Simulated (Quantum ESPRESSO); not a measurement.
## Magnetic state of GdAl2 from several starts

Wanted: the moments of GdAl2 and the energy of each order that was tried.

Calculated with Quantum ESPRESSO 7.5; PBE with U = 3.6 eV on Gd f (atomic projectors); plane waves with SSSP 1.3 efficiency PBE potentials, no spin-orbit coupling.

### 1. The structure

Symmetry: Fd-3m, No. 227, cubic system. Conventional cell: a = 7.884 Å, b = 7.884 Å, c = 7.884 Å, α = 90.00°, β = 90.00°, γ = 90.00°. Nearest to Gd lie 12 Al at 3.27 Å and 4 Gd at 3.41 Å. Nearest to Al lie 6 Al at 2.79 Å and 6 Gd at 3.27 Å. Farther neighbours are not listed.

The cell comes from Materials Project 2023-11-01, a database of computed structures, and need not be the stable phase.

The settings of this session are cheaper than careful work needs (see the inputs), so it shows what such settings give, not the properties of the crystal.

### 2. Run 1, typed as ferro ++

The signs are those of the starting moments on the seeded atoms, the atoms that are given a moment.

Contents of pw.in:

```
&CONTROL
  calculation = 'scf'
  prefix = 'pwscf'
  outdir = './tmp'
  pseudo_dir = './pseudo'
  disk_io = 'nowf'
/
&SYSTEM
  ibrav = 0
  nat = 6
  ntyp = 2
  ecutwfc = 50
  ecutrho = 400
  nbnd = 47
  occupations = 'smearing'
  smearing = 'fd'
  degauss = 0.00734986
  nspin = 2
  starting_magnetization(1) = 0.3889
  starting_magnetization(2) = 0
/
&ELECTRONS
  conv_thr = 1.2d-08
  electron_maxstep = 150
  mixing_beta = 0.3
/
ATOMIC_SPECIES
Gd    157.2500 Gd.paw.z_18.atompaw.wentzcovitch.v1.2.upf
Al     26.9815 Al.pbe-n-kjpaw_psl.1.0.0.UPF
CELL_PARAMETERS angstrom
   0.0000000000    3.9421939115    3.9421939115
   3.9421939115    0.0000000000    3.9421939115
   3.9421939115    3.9421939115    0.0000000000
ATOMIC_POSITIONS crystal
Gd      0.5000000000    0.5000000000    0.5000000000
Gd      0.7500000000    0.7500000000    0.7500000000
Al      0.1250000000    0.1250000000    0.1250000000
Al      0.6250000000    0.1250000000    0.1250000000
Al      0.1250000000    0.6250000000    0.1250000000
Al      0.1250000000    0.1250000000    0.6250000000
K_POINTS automatic
4 4 4 0 0 0
HUBBARD {atomic}
U Gd-4f 3.6000
```

Run with:

```console
> OMP_NUM_THREADS=1 mpirun -n 2 pw.x -nk 2 -in pw.in > pw.out
```

What it wrote:

```text
Program PWSCF v.7.5 starts

     file Gd.paw.z_18.atompaw.wentzcovitch.v1.2.upf: wavefunction(s)  6S 0P 5D 0D 4F 0F renormalized
     file Al.pbe-n-kjpaw_psl.1.0.0.UPF: wavefunction(s)  3S 3P renormalized
     Message from routine setup:
     using ibrav=0 with symmetry is DISCOURAGED, use correct ibrav instead

     K-points division:     npool     =       2
     Subspace diagonalization in iterative solution of the eigenvalue problem:

     G-vector sticks info
     --------------------
     sticks:   dense  smooth     PW     G-vecs:    dense   smooth      PW
     Sum        3055    1531    433               111643    39597    5961

     Using Slab Decomposition

     bravais-lattice index     =            0
     lattice parameter (alat)  =      10.5354  a.u.
     unit-cell volume          =     826.8763 (a.u.)^3
     number of atoms/cell      =            6
     number of atomic types    =            2
     number of electrons       =        48.00
     number of Kohn-Sham states=           47
     kinetic-energy cutoff     =      50.0000  Ry
     charge density cutoff     =     400.0000  Ry
     scf convergence threshold =      1.2E-08
     mixing beta               =       0.3000
     number of iterations used =            8  plain     mixing
     Exchange-correlation= SLA  PW   PBX  PBC
                           (   1   4   3   4   0   0   0)
     Hubbard projectors: atomic
     Hubbard parameters of DFT+U (Dudarev formulation) in eV:
     U(Gd-4f) =  3.6000

     Internal variables: lda_plus_u =T, lda_plus_u_kind = 0

     Internal variables: orbital_resolved =F, hub_pot_fix =F, apply_U = F

     celldm(1)=  10.535420  celldm(2)=   0.000000  celldm(3)=   0.000000
     celldm(4)=   0.000000  celldm(5)=   0.000000  celldm(6)=   0.000000

     crystal axes: (cart. coord. in units of alat)
               a(1) = (   0.000000   0.707107   0.707107 )
               a(2) = (   0.707107   0.000000   0.707107 )
               a(3) = (   0.707107   0.707107   0.000000 )

     reciprocal axes: (cart. coord. in units 2 pi/alat)
               b(1) = ( -0.707107  0.707107  0.707107 )
               b(2) = (  0.707107 -0.707107  0.707107 )
               b(3) = (  0.707107  0.707107 -0.707107 )

     PseudoPot. # 1 for Gd read from file:
     Gd.paw.z_18.atompaw.wentzcovitch.v1.2.upf
     Pseudo is Projector augmented-wave + core cor, Zval = 18.0
     Generated using ATOMPAW code
     Shape of augmentation charge: BESSEL
     Using radial grid of 1110 points,  8 beta functions with:
                l(1) =   0
                l(2) =   0
                l(3) =   1
                l(4) =   1
                l(5) =   2
                l(6) =   2
                l(7) =   3
                l(8) =   3
     Q(r) pseudized with 0 coefficients

     PseudoPot. # 2 for Al read from file:
     Al.pbe-n-kjpaw_psl.1.0.0.UPF
     Pseudo is Projector augmented-wave + core cor, Zval =  3.0
     Generated using "atomic" code by A. Dal Corso  v.5.1
     Shape of augmentation charge: PSQ
     Using radial grid of 1135 points,  6 beta functions with:
                l(1) =   0
                l(2) =   0
                l(3) =   1
                l(4) =   1
                l(5) =   2
                l(6) =   2
     Q(r) pseudized with 0 coefficients

     atomic species   valence    mass     pseudopotential
     Gd               18.00   157.25000     Gd( 1.00)
     Al                3.00    26.98150     Al( 1.00)

     Starting magnetic structure
     atomic species   magnetization
     Gd              0.389
     Al              0.000

     48 Sym. Ops., with inversion, found (24 have fractional translation)

   Cartesian axes

     site n.     atom                  positions (alat units)
         1        Gd     tau(   1) = (   0.7071068   0.7071068   0.7071068  )
         2        Gd     tau(   2) = (   1.0606602   1.0606602   1.0606602  )
         3        Al     tau(   3) = (   0.1767767   0.1767767   0.1767767  )
         4        Al     tau(   4) = (   0.1767767   0.5303301   0.5303301  )
         5        Al     tau(   5) = (   0.5303301   0.1767767   0.5303301  )
         6        Al     tau(   6) = (   0.5303301   0.5303301   0.1767767  )

     number of k points=     8  Fermi-Dirac smearing, width (Ry)=  0.0073
                       cart. coord. in units 2pi/alat
        k(    1) = (   0.0000000   0.0000000   0.0000000), wk =   0.0156250
        k(    2) = (   0.1767767   0.1767767  -0.1767767), wk =   0.1250000
        k(    3) = (  -0.3535534  -0.3535534   0.3535534), wk =   0.0625000
        k(    4) = (   0.3535534   0.0000000   0.0000000), wk =   0.0937500
        k(    5) = (  -0.1767767  -0.5303301   0.5303301), wk =   0.3750000
        k(    6) = (   0.0000000  -0.3535534   0.3535534), wk =   0.1875000
        k(    7) = (  -0.7071068   0.0000000   0.0000000), wk =   0.0468750
        k(    8) = (  -0.7071068   0.3535534   0.0000000), wk =   0.0937500

     Dense  grid:   111643 G-vectors     FFT dimensions: (  72,  72,  72)

     Smooth grid:    39597 G-vectors     FFT dimensions: (  48,  48,  48)

     Generating pointlists ...
     new r_m :   0.2418 (alat units)  2.5480 (a.u.) for type    1
     new r_m :   0.2062 (alat units)  2.1729 (a.u.) for type    2

     Initial potential from superposition of free atoms

     starting charge      47.9805, renormalised to      48.0000

     STARTING HUBBARD OCCUPATIONS:

     =================== HUBBARD OCCUPATIONS ===================
     ------------------------ ATOM    1 ------------------------
     Tr[ns(  1)] (up, down, total) =   7.00000  0.00000  7.00000
     Atomic magnetic moment for atom   1 =   7.00000
     [... lines left out ...]
     ------------------------ ATOM    2 ------------------------
     Tr[ns(  2)] (up, down, total) =   7.00000  0.00000  7.00000
     Atomic magnetic moment for atom   2 =   7.00000
     [... lines left out ...]
     Number of occupied Hubbard levels =   14.0000

     Atomic wfc used for Hubbard projectors are NOT orthogonalized

     Starting wfcs are   80 randomized atomic wfcs
     Checking if some PAW data can be deallocated...

     Self-consistent Calculation

     iteration #  1     ecut=    50.00 Ry     beta= 0.30
     Davidson diagonalization with overlap
     ethr =  1.00E-02,  avg # of iterations =  4.3

     =================== HUBBARD OCCUPATIONS ===================
     ------------------------ ATOM    1 ------------------------
     Tr[ns(  1)] (up, down, total) =   7.00440  0.04618  7.05057
     Atomic magnetic moment for atom   1 =   6.95822
     [... lines left out ...]
     ------------------------ ATOM    2 ------------------------
     Tr[ns(  2)] (up, down, total) =   7.00440  0.04618  7.05057
     Atomic magnetic moment for atom   2 =   6.95822
     [... lines left out ...]
     Number of occupied Hubbard levels =   14.1011

     total energy              =   -1525.97855832 Ry
     estimated scf accuracy    <       0.49771082 Ry

     total magnetization       =    15.44 Bohr mag/cell
     absolute magnetization    =    15.80 Bohr mag/cell

     iteration #  2     ecut=    50.00 Ry     beta= 0.30
     Davidson diagonalization with overlap
     ethr =  1.04E-03,  avg # of iterations =  2.0

     total energy              =   -1526.22204531 Ry
     estimated scf accuracy    <       0.25232853 Ry

     total magnetization       =    15.40 Bohr mag/cell
     absolute magnetization    =    15.75 Bohr mag/cell

     iteration #  3     ecut=    50.00 Ry     beta= 0.30
     Davidson diagonalization with overlap
     ethr =  5.26E-04,  avg # of iterations =  2.0

     total energy              =   -1526.23592701 Ry
     estimated scf accuracy    <       0.00443024 Ry

     total magnetization       =    15.16 Bohr mag/cell
     absolute magnetization    =    15.51 Bohr mag/cell

     [... further iterations left out ...]

     iteration #  8     ecut=    50.00 Ry     beta= 0.30
     Davidson diagonalization with overlap
     ethr =  3.49E-09,  avg # of iterations =  4.1

     total energy              =   -1526.23750342 Ry
     estimated scf accuracy    <       0.00000148 Ry

     total magnetization       =    15.03 Bohr mag/cell
     absolute magnetization    =    15.32 Bohr mag/cell

     iteration #  9     ecut=    50.00 Ry     beta= 0.30
     Davidson diagonalization with overlap
     ethr =  3.08E-09,  avg # of iterations =  2.2

     total energy              =   -1526.23750429 Ry
     estimated scf accuracy    <       0.00000015 Ry

     total magnetization       =    15.03 Bohr mag/cell
     absolute magnetization    =    15.32 Bohr mag/cell

     iteration # 10     ecut=    50.00 Ry     beta= 0.30
     Davidson diagonalization with overlap
     ethr =  3.08E-10,  avg # of iterations =  4.4

     total energy              =   -1526.23750501 Ry
     estimated scf accuracy    <       0.00000002 Ry

     total magnetization       =    15.03 Bohr mag/cell
     absolute magnetization    =    15.31 Bohr mag/cell

     iteration # 11     ecut=    50.00 Ry     beta= 0.30
     Davidson diagonalization with overlap
     ethr =  3.45E-11,  avg # of iterations =  2.4

     Magnetic moment per site  (integrated on atomic sphere of radius R)
     atom   1 (R=0.242)  charge= 16.1103  magn=  7.2993
     atom   2 (R=0.242)  charge= 16.1103  magn=  7.2993
     atom   3 (R=0.206)  charge=  1.6105  magn= -0.0234
     atom   4 (R=0.206)  charge=  1.6105  magn= -0.0234
     atom   5 (R=0.206)  charge=  1.6105  magn= -0.0234
     atom   6 (R=0.206)  charge=  1.6105  magn= -0.0234

     End of self-consistent calculation

     =================== HUBBARD OCCUPATIONS ===================
     ------------------------ ATOM    1 ------------------------
     Tr[ns(  1)] (up, down, total) =   7.00935  0.03266  7.04201
     Atomic magnetic moment for atom   1 =   6.97669
     [... lines left out ...]
     ------------------------ ATOM    2 ------------------------
     Tr[ns(  2)] (up, down, total) =   7.00935  0.03266  7.04201
     Atomic magnetic moment for atom   2 =   6.97669
     [... lines left out ...]
     Number of occupied Hubbard levels =   14.0840

     [... lines left out ...]
     the Fermi energy is    10.8744 ev

!    total energy              =   -1526.23750503 Ry
     total all-electron energy =     -3310.808631 Ry
     estimated scf accuracy    <          1.7E-09 Ry
     smearing contrib. (-TS)   =      -0.00699950 Ry
     internal energy E=F+TS    =   -1526.23050552 Ry

     The total energy is F=E-TS. E is the sum of the following terms:
     one-electron contribution =    -260.03539696 Ry
     hartree contribution      =     159.40425439 Ry
     xc contribution           =     -57.72798361 Ry
     ewald contribution        =    -297.93809355 Ry
     Hubbard energy            =       0.00612234 Ry
     one-center paw contrib.   =   -1069.93940814 Ry

     total magnetization       =    15.03 Bohr mag/cell
     absolute magnetization    =    15.31 Bohr mag/cell

     convergence has been achieved in  11 iterations

=------------------------------------------------------------------------------=
   JOB DONE.
=------------------------------------------------------------------------------=
```

Run time: 90 s. Hardware: 2 MPI ranks of Arm Neoverse V2, shared host; peak memory 1.3 GiB.

Spin moment in the atom's sphere by atom:

| atom | spin moment in the atom's sphere (μB) |
| --- | --- |
| Gd1 | 7.30 |
| Gd2 | 7.30 |
| Al3 | -0.02 |
| Al4 | -0.02 |
| Al5 | -0.02 |
| Al6 | -0.02 |

Numbers from this step:

```
smearing term TS       : 0.09523 eV
magnetization          : 15.03 μB
absolute magnetization : 15.31 μB
final state            : ferromagnetic
```

(Continued in part 2 of 2.)

[Logs and program files are shortened in this print: banners, set-up blocks, solver, clock and traceback lines can be left out without a mark of their own.]

[Logs are printed without paths, hosts, clocks, repeated set-up lines and the standing remarks that a program may print on its own settings, such as how far it seeks lower states.]

[Hosts, paths, dates, database ids (printed as entryN), source tags and the programs' standing remarks are cut or masked in the printed files.]

[Where a cell is said to come from a database of computed structures, the database is the Materials Project.]
